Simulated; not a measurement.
# From J_ij to an ordering temperature, by hand: Ca2AlFeO5

Given the computed couplings of Ca2AlFeO5, work out by hand what they imply, and check the program's own numbers.

Main program and level: unnamed code; PBEsol with U = 4.5 eV on Fe d; plane-wave spin-polarised DFT, collinear, default PAW files, exchange couplings from one run's states.

In doubt: warnings of the run leave room for a lower electronic state (in some of the runs), so energies may not be the lowest and differences between runs may mislead; couplings from runs with rigid moments are approximate, which bears on exchange couplings and what follows from them.

### Step 1. Set-up

The structure is orthorhombic, space group Ima2 (No. 46). The conventional cell has a = 14.474 Å, b = 5.686 Å, c = 5.437 Å, α = 90.00°, β = 90.00°, γ = 90.00°. Nearest to Ca lie 8 O at 2.34 to 3.01 Å. Al has 4 O at 1.76 to 1.83 Å nearest. Nearest to Fe lie 6 O at 1.97 to 2.17 Å. Nearest to O lie 2 Al at 1.82 to 1.83 Å and 2 Ca at 2.39 Å. Nearest to O lie 1 Al at 1.76 Å and 1 Fe at 2.17 Å and 3 Ca at 2.34 to 3.01 Å. Nearest to O lie 2 Fe at 1.97 to 1.99 Å and 4 Ca at 2.50 to 2.59 Å. Farther neighbours and most contacts between anions are not listed.

### Step 2. The couplings

Input file input.yaml:

```yaml
crystal:
  lattice:
    - [-7.237169, 2.843184, 2.718494]
    - [7.237169, -2.843184, 2.718494]
    - [7.237169, 2.843184, -2.718494]
  atoms:
    - { symbol: Ca, position: [0.9603065, 0.10161, 0.0785485] }
    - { symbol: Ca, position: [0.9603065, 0.381758, 0.3586965] }
    - { symbol: Ca, position: [0.0230615, 0.881758, 0.9214515] }
    - { symbol: Ca, position: [0.0230615, 0.60161, 0.6413035] }
    - { symbol: Al, position: [0.3850305, 0.212369, 0.6726615] }
    - { symbol: Al, position: [0.5397075, 0.712369, 0.3273385] }
    - { symbol: Fe, position: [0.503521, 0.503521, 0.0], spin: 3.8 }
    - { symbol: Fe, position: [0.503521, 0.003521, 0.5], spin: -3.8 }
    - { symbol: O, position: [0.9861845, 0.883158, 0.6030265] }
    - { symbol: O, position: [0.2801315, 0.383158, 0.3969735] }
    - { symbol: O, position: [0.4637125, 0.681167, 0.0765075] }
    - { symbol: O, position: [0.6046595, 0.387205, 0.9234925] }
    - { symbol: O, position: [0.6046595, 0.181167, 0.7174545] }
    - { symbol: O, position: [0.4637125, 0.887205, 0.2825455] }
    - { symbol: O, position: [0.4993005, 0.738429, 0.7328535] }
    - { symbol: O, position: [0.0055755, 0.766447, 0.2671465] }
    - { symbol: O, position: [0.4993005, 0.266447, 0.2608715] }
    - { symbol: O, position: [0.0055755, 0.238429, 0.7391285] }
magnetization:
  spin_polarized: true
kpoints:
  mp_grid: { grid: [8, 8, 8] }
  band_path:
    path:
      - [0.0, 0.0, 0.0]
      - [0.5, 0.0, 0.0]
      - [0.5, 0.5, 0.0]
      - [0.0, 0.0, 0.0]
      - [0.0, 0.0, 0.5]
      - [0.5, 0.5, 0.5]
      - [0.0, 0.5, 0.0]
    npoints: 11
hamiltonian:
  xc: pbesol
  hubbard:
    sites: [{ species: Fe, l: d, u_eff: 4.5, starting_ns: occupation_matrices }]
    projectors: ortho-atomic
scf:
  occupations: { method: fermi_dirac, width: 0.1 }
  lower_state_search: "off"
output:
  write_bands: true
  eigenstates:
    nscf_kmesh: { grid: [8, 8, 8] }
    top_band: c103
    exchange_couplings: { magnetic: [{ species: Fe }] }
checkpoint:
  read: ground.run
```

The run is started by

```
$ dft run input.yaml --threads 32 --pin off --max-ram 92160MiB --backend cuda --events-out ev --progress --plain --runs-dir out --max-vram 78GiB
```

Numbers of over 12 decimals in the logs are rounded to 6 here.

Output:

```text
[...]
k-point 149 ↓: bands = ["-82.6675", "-77.8416", "-48.8991", "-48.7308", "-48.6726", "-44.1264", "-44.0416", "-43.9884", "-30.7117", "-30.6971", "-30.6825", "-30.6647", "-12.2545", "-12.1903", "-12.1841", "-12.0586", "-11.9495", "-11.9295", "-11.9201", "-11.8384", "-11.8312", "-11.8167", "-11.7833", "-11.7158", "-9.9682", "-9.4503", "-9.4121", "-8.9200", "-8.8268", "-8.6423", "-8.5591", "-8.4634", "-8.4388", "-8.406 [...]
Occupation matrices written to <dir>
[key lines of the parts left out:]
SCF converged after 16 iterations
```

It took 2.2 min on 1 × NVIDIA GB200 with 32 threads of Arm Neoverse V2, shared host; peak memory 11 GiB; 14 min of CPU time.

This run about the antiferromagnetic state, at constrained moments, gave the couplings below. The convention is E = −Σ J_ij e_i·e_j over ordered pairs of unit vectors, so every pair counts twice and J > 0 favours parallel moments. The Fe atoms that carry the moments see the same couplings, so one of them stands for all; s is +1 for neighbours whose moment is parallel in this state and −1 for opposed ones.

```
distance (Å)  neighbours z   s  J (meV)
        3.93             4  -1    -20.7
        5.44             2  +1    0.201
        5.69             2  +1    0.399
        7.24             2  -1   -0.925
        7.87             4  +1    0.828
```

Shells beyond 7.87 Å are left out: from this cut on the running sum stays, over the next shells, within 2.5 % of the sum out to 11.5 Å, so closeness to the program's value is partly built in; the exercise shows the formula.

### Step 3. The molecular field

In mean field each spin sees h = 2 J₀ m along its own direction, with J₀ = Σ z s J (the 2 comes from counting each pair twice). For classical unit spins m = coth x − 1/x with x = h/k_BT, which is x/3 for small x, so order sets in at k_BT = 2 J₀/3.

| distance (Å) | z × s × J | term (meV) | running J₀ (meV) | 2 J₀/3k_B (K) |
| --- | --- | --- | --- | --- |
| 3.93 | 4 × (-1) × (-20.7) | 82.8 | 82.8 | 641 |
| 5.44 | 2 × (+1) × (0.201) | 0.402 | 83.2 | 644 |
| 5.69 | 2 × (+1) × (0.399) | 0.798 | 84 | 650 |
| 7.24 | 2 × (-1) × (-0.925) | 1.85 | 85.8 | 664 |
| 7.87 | 4 × (+1) × (0.828) | 3.31 | 89.2 | 690 |

With k_B = 0.08617 meV/K: T = 2 × 89.16 / (3 × 0.08617) = 690 K. The program, summing all shells, gives 701 K.

### Step 4. A check against total energies

The energy of a collinear order is −Σ z s J a spin, with the signs s of that order. Summed by program over every pair out to 11.5 Å, against the free energies of self-consistent runs at a smearing of 0.1 eV (meV a magnetic atom, above «antiferro +−»; q in fractions of the reciprocal vectors of the smallest cell):

| typed order | from the couplings | self-consistent | largest moment (μB) |
| --- | --- | --- | --- |
| antiferro q=(0,1/2,0) +−+− | 93.1 | 106 | 3.84 |
| antiferro q=(0,0,1/2) +−+− | 93.9 | 107 | 3.84 |
| antiferro q=(0,1/2,1/2) +−+− | 86.2 | 108 | 3.85 |
| ferro ++ | 171 | 241 | 3.88 |

### Step 5. Summary of results

```json
{
  "J₀ from the table": "89.2 meV",
  "mean-field temperature by hand": "690 K",
  "mean-field temperature of the program": "701 K"
}
```

The table gives J₀ = 89.2 meV and a mean-field temperature of 690 K, 1.5 % from the program's value. Summed by distance, the neighbours at 3.93 Å support the order most, with 82.8 meV. The couplings miss the energies of the other orders by up to 29 %; leaving out the last 1 Å of pairs moves the sums by up to 0.0762 meV. Fluctuations lower the estimate: 355 K by Tyablikov, against 701 K in mean field.

Caveats: Couplings at another state differ pair by pair by 33 % of their summed size (both at rigid moments); this tests the other formula, not the couplings tabled. In sibling runs with other settings (the kind of rotation, the Hubbard U, the functional and Hund's J; 1 of 6 at rigid moments) the mean-field temperature, where this order stays the lowest by its couplings, runs from 641 to 832 K. This exercise is set only for crystals whose listed pairs give the program's mean-field value within 4 %, so that agreement is no test of the method. Temperatures are for classical spins of fixed length. The cell is a computed entry of a database, at its computed volume; whether it is the phase that this substance takes at low temperature was not checked, so the results belong to this structure alone. The program's own search for lower states was off in the run that this rests on.

[Logs and program files are shortened in this print: banners, set-up blocks, solver, clock and traceback lines can be left out without a mark of their own.]

[Logs are printed without paths, hosts, clocks, repeated set-up lines and the standing remarks that a program may print on its own settings, such as how far it seeks lower states.]

[Hosts, paths, dates, database ids (printed as entryN), source tags and the programs' standing remarks are cut or masked in the printed files.]

[Where a cell is said to come from a database of computed structures, the database is the Materials Project.]
